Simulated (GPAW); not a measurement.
# How ZrSe2 absorbs and reflects light, part 2 of 2

Wanted: where ZrSe2 starts to absorb, how strongly, and its refractive index. The cell comes from an older database entry, whose edges can differ from later determinations, mostly by under a per cent.

GPAW 26.7.0; DFT, PBE, plane-wave PAW (GPAW data sets), scalar-relativistic, RPA, optical limit.

So far. Step 2 (Ground state): There is a gap, 0.41 eV on this mesh (points off the mesh can give less), so no carriers' term is needed.

The database entry behind the starting cell differs from later determinations by our own check (c about 0.8 % long), so it need not match the best structure at ambient conditions.

## Step 4: Dielectric function, RPA

Transitions between filled and empty bands, summed over the zone, give the optical response, so mesh, band count and broadening shape it.

The induced potential is part of this response.

This step: DFT, PBE, plane-wave PAW (GPAW data sets), scalar-relativistic, RPA, optical limit (GPAW 26.7.0).

df.py reads:

```python
from gpaw.response.df import DielectricFunction

df = DielectricFunction('full.gpw', frequencies={'type': 'nonlinear', 'domega0': 0.03, 'omega2': 8},
                        ecut=50,
                        eta=0.15,
                        nbands=48,
                        txt='df.txt')
for direction in ['x', 'z']:
    df.get_dielectric_function(xc='RPA', direction=direction, filename=f'df_{direction}.csv')
```

Launch:

```console
$ OMP_NUM_THREADS=1 python df.py
```

Numbers of over 12 decimals in the logs are rounded to 6 here.

The log of the run:

```text
Using integrator: PointIntegrator
NonLinearFrequencyDescriptor(from 0.000 to 80.325 eV, 520 points)
Nonperiodic BCs:  [False False False]
Using integrator: PointIntegrator
NonLinearFrequencyDescriptor(from 0.000 to 80.325 eV, 520 points)
Nonperiodic BCs:  [False False False]

Calculating chi0 body with:
    Ground state adapter containing:
    Number of spins: 1
    Number of kpoints: 405
    Number of irreducible kpoints: 50
    Number of completely occupied states: 12
    Number of partially occupied states: 12

    Linear response parametrization:
    q_c: [0.0, 0.0, 0.0]
    Number of frequency points: 520
    Planewave cutoff: 50.0
    Number of bands: 48
    Number of planewaves: 67
    Broadening (eta): 0.15

Integrating chi0 body.

Symmetries of q_c:
    Direct symmetries (Uq -> q): 12
    Indirect symmetries (TUq -> q): 0
In total 12 allowed symmetries.

50 groups of equivalent kpoints. 87.654321% reduction.

Integral kind: spectral function

Calculating chi0 optical extensions with:
    Ground state adapter containing:
    Number of spins: 1
    Number of kpoints: 405
    Number of irreducible kpoints: 50
    Number of completely occupied states: 12
    Number of partially occupied states: 12

    Linear response parametrization:
    Number of frequency points: 520
    Planewave cutoff: 50.0
    Number of bands: 48
    Number of planewaves: 67
    Broadening (eta): 0.15
Integrating chi0 head and wings.

Symmetries of q_c:
    Direct symmetries (Uq -> q): 12
    Indirect symmetries (TUq -> q): 0
In total 12 allowed symmetries.

50 groups of equivalent kpoints. 87.654321% reduction.

Integral kind: spectral function wings
```

It took 12 s on 1 thread of Arm Neoverse V2, shared host; peak memory 0.34 GiB.

Numbers from this step:

- electronic dielectric constant ε∞, mean over x, y and z (by symmetry where fewer were run): 12.54

Sum at mesh points, not converged in k; values under the direct gap are tails of Lorentzian lines. Im ε against photon energy; read off at these points:

```
photon energy (eV)  E ∥ x  E ∥ z
              0.00      0      0
              0.50  0.704  0.135
              1.00   4.54  0.646
              1.50   13.9   2.99
              1.77   22.3   4.36
              1.84   22.1   4.63
              2.00   20.5   4.26
              2.50   6.83   1.92
              3.00   6.59   2.54
              3.50   5.82   1.63
              4.00   7.28   2.32
              4.50   8.76   3.14
              5.00   9.16   2.94
              5.17   10.3   2.93
              5.50   8.29   3.24
              6.00   6.95   3.41
              6.50   4.94   4.00
              7.00   3.84   4.31
              7.50   3.40   5.29
              8.00   3.20   4.82
              8.50   3.58   5.25
              9.00   3.19   6.50
              9.50   2.65   4.83
             10.00   2.18   3.17
             10.50   1.54   2.58
             11.00   1.50   2.08
             11.50   1.60   1.94
             12.00   1.67   2.00
             12.50   1.80   1.84
             13.00   1.45   2.04
             13.50   1.28   2.11
```

The reflectivity at normal incidence has structure finer than the step of the table below, so its rows give means over 0.5 eV, whole bins alone (the curve runs from 0 to 14.0 eV). Peaks (eV: height): E ∥ x 2.10: 54.0, 6.02: 42.5, 10.17: 36.5, 12.92: 26.4; E ∥ z 1.77: 24.6, 2.86: 17.1, 7.85: 25.5, 9.82: 37.3, 10.81: 30.2.

Sum at mesh points, not converged in k. Reflectivity at normal incidence against photon energy; means over each step:

```
photon energy (eV)  E ∥ x (%)  E ∥ z (%)
               0.5       36.8       19.6
               1.0       41.3       21.9
               1.5       46.3       23.5
               2.0       51.8       20.5
               2.5       32.4       15.1
               3.0       27.5       15.5
               3.5       25.9       15.1
               4.0       29.8       17.8
               4.5       33.6       18.8
               5.0       36.3       17.6
               5.5       40.3       18.3
               6.0       41.5       19.2
               6.5       40.5       20.3
               7.0       36.5       21.8
               7.5       30.8       24.7
               8.0       27.7       24.0
               8.5       27.8       24.9
               9.0       32.0       32.6
               9.5       33.1       35.9
              10.0       35.9       35.6
              10.5       32.2       28.8
              11.0       22.4       27.5
              11.5       19.6       21.3
              12.0       19.3       19.8
              12.5       21.7       17.0
              13.0       25.5       19.3
              13.5       22.3       22.3
```

The loss function −Im 1/ε at q → 0 has structure finer than the step of the table below, so its rows give means over 0.5 eV, whole bins alone (the curve runs from 0 to 14.0 eV). Peaks (eV: height): E ∥ x 10.88: 0.670; E ∥ z 2.13: 0.147, 12.34: 0.569.

Sum at mesh points, not converged in k; values under the direct gap are tails of Lorentzian lines. Loss function −Im 1/ε at q → 0 against energy loss; means over each step:

```
energy loss (eV)    E ∥ x    E ∥ z
             0.5  0.00267  0.00318
             1.0   0.0113   0.0133
             1.5   0.0238   0.0482
             2.0   0.0557    0.114
             2.5    0.128   0.0873
             3.0    0.130   0.0965
             3.5   0.0957   0.0687
             4.0   0.0908   0.0705
             4.5   0.0949   0.0962
             5.0   0.0983    0.111
             5.5    0.118    0.109
             6.0    0.140    0.113
             6.5    0.179    0.131
             7.0    0.235    0.120
             7.5    0.284    0.144
             8.0    0.309    0.177
             8.5    0.283    0.161
             9.0    0.290    0.158
             9.5    0.328    0.201
            10.0    0.363    0.277
            10.5    0.527    0.366
            11.0    0.653    0.442
            11.5    0.623    0.515
            12.0    0.594    0.516
            12.5    0.552    0.526
            13.0    0.630    0.482
            13.5    0.741    0.470
```

Sum at mesh points, not converged in k; values under the direct gap are tails of Lorentzian lines. Table of Im ε, E ∥ x by photon energy; read off at these points:

```
photon energy (eV)  without local fields  with local fields
              0.00                     0                  0
              0.50                 0.793              0.704
              1.00                  5.20               4.54
              1.50                  16.3               13.9
              1.73                  24.8               22.2
              1.77                  24.7               22.3
              2.00                  21.0               20.5
              2.50                  7.18               6.83
              3.00                  6.34               6.59
              3.50                  6.12               5.82
              4.00                  7.85               7.28
              4.50                  9.78               8.76
              5.00                  10.0               9.16
              5.17                  11.0               10.3
              5.50                  8.54               8.29
              6.00                  6.84               6.95
              6.50                  4.93               4.94
              7.00                  3.97               3.84
              7.50                  3.58               3.40
              8.00                  3.43               3.20
              8.50                  4.03               3.58
              9.00                  3.73               3.19
              9.50                  3.22               2.65
             10.00                  2.75               2.18
             10.50                  2.16               1.54
             11.00                  2.33               1.50
             11.50                  2.48               1.60
             12.00                  2.48               1.67
             12.50                  2.34               1.80
             13.00                  1.69               1.45
             13.50                  1.57               1.28
```

At chosen wavelengths:

```
wavelength (nm)   n x    k x  R (%) x   1/α x   n z    k z  R (%) z   1/α z
           1550  4.32  0.213     39.1  577 nm  2.66  0.059     20.5  2.1 µm
            633  3.53  3.037     52.5   17 nm  2.34  0.944     22.3   53 nm
            532  1.92  1.893     36.6   22 nm  2.07  0.484     14.3   87 nm
            450  2.35  1.430     29.1   25 nm  2.24  0.480     16.4   75 nm
            405  2.11  1.400     27.4   23 nm  2.07  0.564     15.0   57 nm
            308  2.63  1.383     30.3   18 nm  2.34  0.505     17.9   49 nm
            248  2.54  1.806     35.7   11 nm  2.15  0.684     17.2   29 nm
```

Below the direct gap, k and the depth come from the tails of the Lorentzian lines, not from transitions.

Rows near the edge hang on the gap, which this functional as a rule makes too small, and phonon-assisted absorption is left out.

## Step 5: Results

```json
{
  "electronic dielectric constant ε∞, mean over x, y and z (by symmetry where fewer were run) (RPA)": "12.5"
}
```

At this level (PBE, RPA) ZrSe2 has a mean ε∞ = 12.5 and n = 4.32 at 1550 nm (E ∥ x). On the mesh the gap is 0.41 eV and the least direct gap 1.05 eV, so on this mesh the band edges lie at different points. Local fields change the static value along x from 16.88 to 15.58 (-8 %). The static values by axis are 15.58 (x), 6.47 (z). Excitons and phonon-assisted transitions are missing; PBE gaps are as a rule too small, which pulls the onset down and ε∞ up. In this version of GPAW the matrix elements of the optical limit are incomplete, which can lower ε − 1 by up to a tenth where first-row anions or d states rule, and shift it by more in d metals. The sum runs over mesh points 0.21 Å⁻¹ apart with no interpolation, so peaks are partly noise of the mesh; over so small a direct gap single mesh points weigh heavily, so ε∞, n and their changes from run to run can be far off.

[Machine, clock and banner lines and Python warnings are left out of the logs.]

[Logs are printed without paths, hosts, clocks, repeated set-up lines and the standing remarks that a program may print on its own settings, such as how far it seeks lower states.]

[Hosts, paths, dates, database ids (printed as entryN), source tags and the programs' standing remarks are cut or masked in the printed files.]
